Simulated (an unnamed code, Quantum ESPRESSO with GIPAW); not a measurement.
# CH2O3: from the crystal structure to its NMR spectrum

Aim: the magnetic shielding tensor of every site in CH2O3 and the field gradients at its nuclei.

Main program and level: Quantum ESPRESSO with GIPAW 8.0dev (patched build); DFT, PBEsol, plane-wave PAW (pslibrary 1.0.0 recipes), scalar-relativistic, GIPAW; a patched development version of the program.

## Step 1: Set-up

It takes space group Cmcm (No. 63, orthorhombic). Conventional cell: a = 5.865 Å, b = 6.280 Å, c = 6.550 Å, α = 90.00°, β = 90.00°, γ = 90.00°. O has 1 H at 1.04 Å and 1 C at 1.30 Å nearest. Nearest to O lie 1 C at 1.27 Å. Nearest to C lie 3 O at 1.27 to 1.30 Å. H has 1 O at 1.04 Å nearest. Farther neighbours and most contacts between anions are not listed.

The cell is a computed entry of the Materials Project; it need not be the form that is stable at ambient conditions.

This structure had its atoms relaxed beforehand (DFT, PBEsol, plane-wave PAW (pslibrary 1.0.0 recipes), Quantum ESPRESSO with GIPAW), starting from the database entry, since shieldings follow bond lengths closely.

## Step 2: Self-consistent run

First the ground state. The response equations take the occupied wavefunctions as exact, so conv_thr is set much tighter than for an energy. No empty states are asked for: the response is solved without them. The mesh has a spacing of 0.37 Å⁻¹ at most. The PAW files were made with ld1.x from the pslibrary 1.0.0 recipes, with GIPAW reconstruction switched on.

scf.in

```
&control
  calculation = 'scf'
  prefix = 'x'
  outdir = './tmp/'
  pseudo_dir = './'
/
&system
  ibrav = 0
  nat = 12
  ntyp = 3
  ecutwfc = 55
  ecutrho = 330
  nbnd = 24
/
&electrons
  conv_thr = 1.0d-10
  mixing_beta = 0.7
  electron_maxstep = 100
/
ATOMIC_SPECIES
  O 15.999 O.pbesol-n-kjpaw_psl.1.0.0-gipaw.UPF
  C 12.011 C.pbesol-n-kjpaw_psl.1.0.0-gipaw.UPF
  H 1.008 H.pbesol-kjpaw_psl.1.0.0-gipaw.UPF
CELL_PARAMETERS angstrom
  2.93265474 -3.13985607 0.00000000
  2.93265474 3.13985607 0.00000000
  0.00000000 0.00000000 6.55009852
ATOMIC_POSITIONS crystal
  O 0.76344053 0.23655947 0.58377904
  O 0.76344053 0.23655947 0.91622096
  O 0.23655947 0.76344053 0.08377904
  O 0.23655947 0.76344053 0.41622096
  O 0.44850103 0.55149897 0.75000000
  O 0.55149897 0.44850103 0.25000000
  C 0.65041725 0.34958275 0.75000000
  C 0.34958275 0.65041725 0.25000000
  H 0.66999978 0.33000022 0.45347429
  H 0.66999978 0.33000022 0.04652571
  H 0.33000022 0.66999978 0.95347429
  H 0.33000022 0.66999978 0.54652571
K_POINTS automatic
  4 4 3 0 0 0
```

Command:

```sh
$ mpirun -np 4 pw.x -nk 4 -in scf.in > scf.out
```

The program printed:

```text
using ibrav=0 with symmetry is DISCOURAGED, use correct ibrav instead

     bravais-lattice index     =            0
     lattice parameter (alat)  =       8.1190  a.u.
     unit-cell volume          =     814.0388 (a.u.)^3
     number of atoms/cell      =           12
     number of atomic types    =            3
     number of electrons       =        48.00
     number of Kohn-Sham states=           24
     kinetic-energy cutoff     =      55.0000  Ry
     charge density cutoff     =     330.0000  Ry
     scf convergence threshold =      1.0E-10
     mixing beta               =       0.7000
     number of iterations used =            8  plain     mixing
     Exchange-correlation= SLA-PW-PSX-PSC
                           (   1   4  10   8   0   0   0)
[...]
O                 6.00    15.99900     O ( 1.00)
     C                 4.00    12.01100     C ( 1.00)
     H                 1.00     1.00800     H ( 1.00)

      8 Sym. Ops., with inversion, found ( 4 have fractional translation)
[...]
number of k points=    14
[...]
Dense  grid:    82397 G-vectors     FFT dimensions: (  48,  48,  72)

     Smooth grid:    44761 G-vectors     FFT dimensions: (  40,  40,  60)

     Check: negative core charge=   -0.000007

     Initial potential from superposition of free atoms

     starting charge      47.9999, renormalised to      48.0000
     Starting wfcs are   36 randomized atomic wfcs

     Self-consistent Calculation

     iteration #  1     ecut=    55.00 Ry     beta= 0.70
     Davidson diagonalization with overlap
     ethr =  1.00E-02,  avg # of iterations =  2.1

     total energy              =    -286.98504045 Ry
     estimated scf accuracy    <       1.46509110 Ry

     iteration #  2     ecut=    55.00 Ry     beta= 0.70
     Davidson diagonalization with overlap
     ethr =  3.05E-03,  avg # of iterations =  7.4

     total energy              =    -287.82552241 Ry
     estimated scf accuracy    <       0.48375162 Ry

     iteration #  3     ecut=    55.00 Ry     beta= 0.70
     Davidson diagonalization with overlap
     ethr =  1.01E-03,  avg # of iterations =  4.0

     total energy              =    -287.83826633 Ry
     estimated scf accuracy    <       0.17799114 Ry

[...]
total energy              =    -288.01560788 Ry
[...]
iteration # 32     ecut=    55.00 Ry     beta= 0.70
     Davidson diagonalization with overlap
     ethr =  4.87E-13,  avg # of iterations =  1.4

     total energy              =    -288.01560788 Ry
     estimated scf accuracy    <          4.7E-10 Ry

     iteration # 33     ecut=    55.00 Ry     beta= 0.70
     Davidson diagonalization with overlap
     ethr =  4.87E-13,  avg # of iterations =  5.5

     End of self-consistent calculation
     [one-electron energies left out]

!    total energy              =    -288.01560788 Ry
     total all-electron energy =     -1056.747753 Ry
     estimated scf accuracy    <          7.1E-11 Ry

     The total energy is the sum of the following terms:
     one-electron contribution =    -152.18108505 Ry
     hartree contribution      =      96.32162042 Ry
     xc contribution           =     -56.05616478 Ry
     ewald contribution        =    -109.24514881 Ry
     one-center paw contrib.   =     -66.85482966 Ry

     convergence has been achieved in  33 iterations
[...]
JOB DONE.
```

Elapsed: 99 s, on 4 MPI ranks of Arm Neoverse N1, shared host; peak memory 0.46 GiB.

It converged in 33 cycles to an estimated accuracy of 7e-11 Ry, on 14 irreducible k-points.

## Step 3: Shieldings

The job finds the current that a weak uniform field induces (applied as a long wave, q_gipaw) and the field that this current makes at each nucleus. On atoms with p or d valence electrons much of the paramagnetic part arises close to the nucleus, where the PAW partial waves rebuild the true states. pawproj makes the reconstruction use the PAW data sets' own projectors.

nmr.in

```
&inputgipaw
  job = 'nmr'
  prefix = 'x'
  tmp_dir = './tmp/'
  restart_mode = 'from_scratch'
  verbosity = 'low'
  q_gipaw = 0.01
  spline_ps = .true.
  conv_threshold = 1.0d-11
  use_nmr_macroscopic_shape = .false.
  pawproj(1) = .true.
  pawproj(2) = .true.
  pawproj(3) = .true.
/
```

Command:

```sh
$ mpirun -np 4 gipaw.x -in nmr.in > nmr.out
```

The program printed:

```text
[banner, memory and clock lines left out]
[a note of our patched build left out]

     Parallelizing q-star over 1 images

     IMPORTANT: XC functional enforced from input :
     Exchange-correlation= PBESOL
                           (   1   4  10   8   0   0   0)
     Any further DFT definition will be discarded
     Please, verify this is what you really want

     Check: negative core charge=   -0.000007
[...]
projs nearly linearly dependent: l=0  n1,n2= 1, 2  s=  0.99970544
[...]
alpha_pv=     44.4140 eV

     spline_ps is .false., expect some extrapolation errors

     q-space interpolation up to    66.00 Rydberg

     GIPAW job: nmr
     NMR macroscopic correction: no
[...]
Computing the magnetic susceptibility     isolve=0    ethr=  0.1000E-10
     Starting from scratch
     k-point #    1 of    14      pool #  1    cpu time:       0.9
[...]
End of magnetic susceptibility calculation

     f-sum rule (1st term):
           -44.8304          0.0000          0.0000
             0.0000        -44.8769          0.0000
             0.0000          0.0000        -44.9433

     f-sum rule (2nd term):
            -1.0802         -0.0000          0.0000
             0.0000         -1.0338          0.0000
             0.0000          0.0000         -0.9678

     f-sum rule (should be   -45.9080):
           -45.9106          0.0000          0.0000
             0.0000        -45.9107          0.0000
             0.0000          0.0000        -45.9111

[... susceptibilities left out ...]
     Contributions to the NMR chemical shifts: -------------------------------

     Macroscopic shape contribution in ppm:                    0.00
             0.0000          0.0000          0.0000
             0.0000          0.0000          0.0000
             0.0000          0.0000          0.0000

     Core contribution in ppm:

     Atom  1  O   pos: (  0.682582 -0.385049  0.890001)  core sigma:         270.50
     Atom  2  O   pos: (  0.682582 -0.385049  1.396825)  core sigma:         270.50
     Atom  3  O   pos: (  0.682582  0.385049  0.127725)  core sigma:         270.50
     Atom  4  O   pos: (  0.682582  0.385049  0.634550)  core sigma:         270.50
     Atom  5  O   pos: (  0.682582  0.075272  1.143413)  core sigma:         270.50
     Atom  6  O   pos: (  0.682582 -0.075272  0.381138)  core sigma:         270.50
     Atom  7  C   pos: (  0.682582 -0.219853  1.143413)  core sigma:         199.99
     Atom  8  C   pos: (  0.682582  0.219853  0.381138)  core sigma:         199.99
     Atom  9  H   pos: (  0.682582 -0.248475  0.691345)  core sigma:           0.00
     Atom 10  H   pos: (  0.682582 -0.248475  0.070931)  core sigma:           0.00
     Atom 11  H   pos: (  0.682582  0.248475  1.453620)  core sigma:           0.00
     Atom 12  H   pos: (  0.682582  0.248475  0.833206)  core sigma:           0.00

     Bare contribution in ppm:

     Atom  1  O   pos: (  0.682582 -0.385049  0.890001)  bare sigma:          28.47
[...]
Atom  2  O   pos: (  0.682582 -0.385049  1.396825)  bare sigma:          28.47
[...]
Atom  3  O   pos: (  0.682582  0.385049  0.127725)  bare sigma:          28.47
[...]
Atom  4  O   pos: (  0.682582  0.385049  0.634550)  bare sigma:          28.47
[...]
Atom  5  O   pos: (  0.682582  0.075272  1.143413)  bare sigma:          14.79
[...]
Atom  6  O   pos: (  0.682582 -0.075272  0.381138)  bare sigma:          14.79
[...]
Atom  7  C   pos: (  0.682582 -0.219853  1.143413)  bare sigma:         -79.34
[...]
Atom  8  C   pos: (  0.682582  0.219853  0.381138)  bare sigma:         -79.34
[...]
Atom  9  H   pos: (  0.682582 -0.248475  0.691345)  bare sigma:           8.39
[...]
Atom 10  H   pos: (  0.682582 -0.248475  0.070931)  bare sigma:           8.39
[...]
Atom 11  H   pos: (  0.682582  0.248475  1.453620)  bare sigma:           8.39
[...]
Atom 12  H   pos: (  0.682582  0.248475  0.833206)  bare sigma:           8.39
[...]
Diamagnetic contribution in ppm:

     Atom  1  O   pos: (  0.682582 -0.385049  0.890001)  dia sigma:          17.90
[...]
Atom  2  O   pos: (  0.682582 -0.385049  1.396825)  dia sigma:          17.90
[...]
Atom  3  O   pos: (  0.682582  0.385049  0.127725)  dia sigma:          17.90
[...]
Atom  4  O   pos: (  0.682582  0.385049  0.634550)  dia sigma:          17.90
[...]
Atom  5  O   pos: (  0.682582  0.075272  1.143413)  dia sigma:          17.80
[...]
Atom  6  O   pos: (  0.682582 -0.075272  0.381138)  dia sigma:          17.80
[...]
Atom  7  C   pos: (  0.682582 -0.219853  1.143413)  dia sigma:           4.38
[...]
Atom  8  C   pos: (  0.682582  0.219853  0.381138)  dia sigma:           4.38
[...]
Atom  9  H   pos: (  0.682582 -0.248475  0.691345)  dia sigma:           0.85
[...]
Paramagnetic contribution in ppm:

     Atom  1  O   pos: (  0.682582 -0.385049  0.890001)  para sigma:          -0.52
[...]
Atom  2  O   pos: (  0.682582 -0.385049  1.396825)  para sigma:          -0.52
[...]
Atom  3  O   pos: (  0.682582  0.385049  0.127725)  para sigma:          -0.52
[...]
Atom  4  O   pos: (  0.682582  0.385049  0.634550)  para sigma:          -0.52
[...]
Atom  5  O   pos: (  0.682582  0.075272  1.143413)  para sigma:         -26.12
[...]
Atom  6  O   pos: (  0.682582 -0.075272  0.381138)  para sigma:         -26.12
[...]
Atom  7  C   pos: (  0.682582 -0.219853  1.143413)  para sigma:         -95.02
[...]
Atom  8  C   pos: (  0.682582  0.219853  0.381138)  para sigma:         -95.02
[...]
Atom  9  H   pos: (  0.682582 -0.248475  0.691345)  para sigma:           0.00
[...]
Atom 10  H   pos: (  0.682582 -0.248475  0.070931)  para sigma:           0.00
[...]
Atom 11  H   pos: (  0.682582  0.248475  1.453620)  para sigma:           0.00
[...]
Atom 12  H   pos: (  0.682582  0.248475  0.833206)  para sigma:           0.00
[...]
Paramagnetic US occ-occ contribution in ppm:

     Atom  1  O   pos: (  0.682582 -0.385049  0.890001)  para_oo sigma:          -1.94
[...]
Atom  2  O   pos: (  0.682582 -0.385049  1.396825)  para_oo sigma:          -1.94
[...]
Atom  3  O   pos: (  0.682582  0.385049  0.127725)  para_oo sigma:          -1.94
[...]
Atom  4  O   pos: (  0.682582  0.385049  0.634550)  para_oo sigma:          -1.94
[...]
Atom  5  O   pos: (  0.682582  0.075272  1.143413)  para_oo sigma:          -2.08
[...]
Atom  6  O   pos: (  0.682582 -0.075272  0.381138)  para_oo sigma:          -2.08
[...]
Atom  7  C   pos: (  0.682582 -0.219853  1.143413)  para_oo sigma:          -0.57
[...]
Atom  8  C   pos: (  0.682582  0.219853  0.381138)  para_oo sigma:          -0.57
[...]
Atom  9  H   pos: (  0.682582 -0.248475  0.691345)  para_oo sigma:           0.00
[...]
Atom 10  H   pos: (  0.682582 -0.248475  0.070931)  para_oo sigma:           0.00
[...]
Atom 11  H   pos: (  0.682582  0.248475  1.453620)  para_oo sigma:           0.00
[...]
Atom 12  H   pos: (  0.682582  0.248475  0.833206)  para_oo sigma:           0.00
[...]
Paramagnetic US L_R Q_R contribution in ppm:

     Atom  1  O   pos: (  0.682582 -0.385049  0.890001)  para_lq sigma:        -208.73
[...]
Atom  2  O   pos: (  0.682582 -0.385049  1.396825)  para_lq sigma:        -208.73
[...]
Atom  3  O   pos: (  0.682582  0.385049  0.127725)  para_lq sigma:        -208.73
[...]
Atom  4  O   pos: (  0.682582  0.385049  0.634550)  para_lq sigma:        -208.73
[...]
Atom  5  O   pos: (  0.682582  0.075272  1.143413)  para_lq sigma:        -214.60
[...]
Atom  6  O   pos: (  0.682582 -0.075272  0.381138)  para_lq sigma:        -214.60
[...]
Atom  7  C   pos: (  0.682582 -0.219853  1.143413)  para_lq sigma:         -29.14
[...]
Atom  8  C   pos: (  0.682582  0.219853  0.381138)  para_lq sigma:         -29.14
[...]
Atom  9  H   pos: (  0.682582 -0.248475  0.691345)  para_lq sigma:           0.00
[...]
Atom 10  H   pos: (  0.682582 -0.248475  0.070931)  para_lq sigma:           0.00
[...]
Atom 11  H   pos: (  0.682582  0.248475  1.453620)  para_lq sigma:           0.00
[...]
Atom 12  H   pos: (  0.682582  0.248475  0.833206)  para_lq sigma:           0.00
[...]
Total NMR chemical shifts in ppm: ---------------------------------------
     (adopting the Simpson convention for anisotropy and asymmetry)-----------

     Atom  1  O   pos: (  0.682582 -0.385049  0.890001)  Total sigma:         105.69
           173.4649          0.0000         -0.0000
            -0.0000         45.2395         92.7001
             0.0000         54.3171         98.3745

     O       1    anisotropy:   -168.07    eta:    0.2097
[...]
Atom  2  O   pos: (  0.682582 -0.385049  1.396825)  Total sigma:         105.69
[... its tensor is left out ...]
     Atom  3  O   pos: (  0.682582  0.385049  0.127725)  Total sigma:         105.69
[... its tensor is left out ...]
     Atom  4  O   pos: (  0.682582  0.385049  0.634550)  Total sigma:         105.69
[... its tensor is left out ...]
     Atom  5  O   pos: (  0.682582  0.075272  1.143413)  Total sigma:          60.30
           175.0836         -0.0000          0.0000
            -0.0000         51.3973         -0.0000
             0.0000          0.0000        -45.5934

     O       5    anisotropy:    172.18    eta:    0.8450
[...]
Atom  6  O   pos: (  0.682582 -0.075272  0.381138)  Total sigma:          60.30
[... its tensor is left out ...]
     Atom  7  C   pos: (  0.682582 -0.219853  1.143413)  Total sigma:           0.29
            51.5676          0.0000         -0.0000
            -0.0000         -5.9056         -0.0000
             0.0000         -0.0000        -44.7859

     C       7    anisotropy:     76.91    eta:    0.7583
[...]
Atom  8  C   pos: (  0.682582  0.219853  0.381138)  Total sigma:           0.29
[... its tensor is left out ...]
     Atom  9  H   pos: (  0.682582 -0.248475  0.691345)  Total sigma:           9.24
            -1.7679         -0.0000          0.0000
            -0.0000          7.0015        -11.7191
             0.0000        -10.9934         22.4736

     H       9    anisotropy:     28.86    eta:    0.1437
[...]
Atom 10  H   pos: (  0.682582 -0.248475  0.070931)  Total sigma:           9.24
[... its tensor is left out ...]
     Atom 11  H   pos: (  0.682582  0.248475  1.453620)  Total sigma:           9.24
[... its tensor is left out ...]
     Atom 12  H   pos: (  0.682582  0.248475  0.833206)  Total sigma:           9.24
[... its tensor is left out ...]
```

The job ended after 7.4 min (4 MPI ranks; peak memory 0.34 GiB; 30 min of CPU time).

The f-sum rule is met to 0.0031 of 45.9 (0.007 %). Converged shieldings require that this miss be small, but a small miss does not prove them.

From the symmetric part of each tensor, with principal values σ11 ≤ σ22 ≤ σ33: σ_iso is their mean, the span is σ33 − σ11 and the skew 3(σ_iso − σ22)/span. (gipaw.x prints an anisotropy in another convention.)

| site | atom no. | atoms in cell | σ_iso (ppm) | span (ppm) | skew |
| --- | --- | --- | --- | --- | --- |
| O(1) | 1 | 4 | 105.7 | 179.8 | -0.74 |
| O(2) | 5 | 2 | 60.3 | 220.7 | 0.12 |
| C | 7 | 2 | 0.3 | 96.4 | 0.19 |
| H | 9 | 4 | 9.24 | 30.25 | 0.82 |

The macroscopic shape term is switched off. For a spherical sample the valence susceptibility of this run would add about 6 ppm to every site, a rough estimate, since the susceptibility converges slowly and lacks part of the PAW terms. Differences within the crystal don't depend on it, but shieldings of different compounds can't be compared to better than a few ppm without it.

In this run the largest span is that of O(2) (site symmetry m2m), with principal values -45.6, 51.4 and 175.1 ppm. On O(2) the middle shielded direction lies along its short bond to C.

How the isotropic values are made up (ppm). The core part is that of the free atom's core; bare is the current of the smooth valence states; the last two are what the PAW spheres add to the diamagnetic and the paramagnetic current:

| site | core | bare | reconstruction, dia | reconstruction, para |
| --- | --- | --- | --- | --- |
| O(1) | 270.5 | 28.5 | 17.9 | -211.2 |
| O(2) | 270.5 | 14.8 | 17.8 | -242.8 |
| C | 200.0 | -79.3 | 4.4 | -124.7 |
| H | 0.0 | 8.4 | 0.8 | 0.0 |

[end of part 1 of 2]

[Banner, clock, file and message-heading lines were taken out of the pw.x and gipaw.x logs.]

[Logs are printed without paths, hosts, clocks, repeated set-up lines and the standing remarks that a program may print on its own settings, such as how far it seeks lower states.]

[Hosts, paths, dates, database ids (printed as entryN), source tags and the programs' standing remarks are cut or masked in the printed files.]

[Where no reference line passes its bar on scatter, no shift is given, so a measured shift of this compound may stand uncompared.]
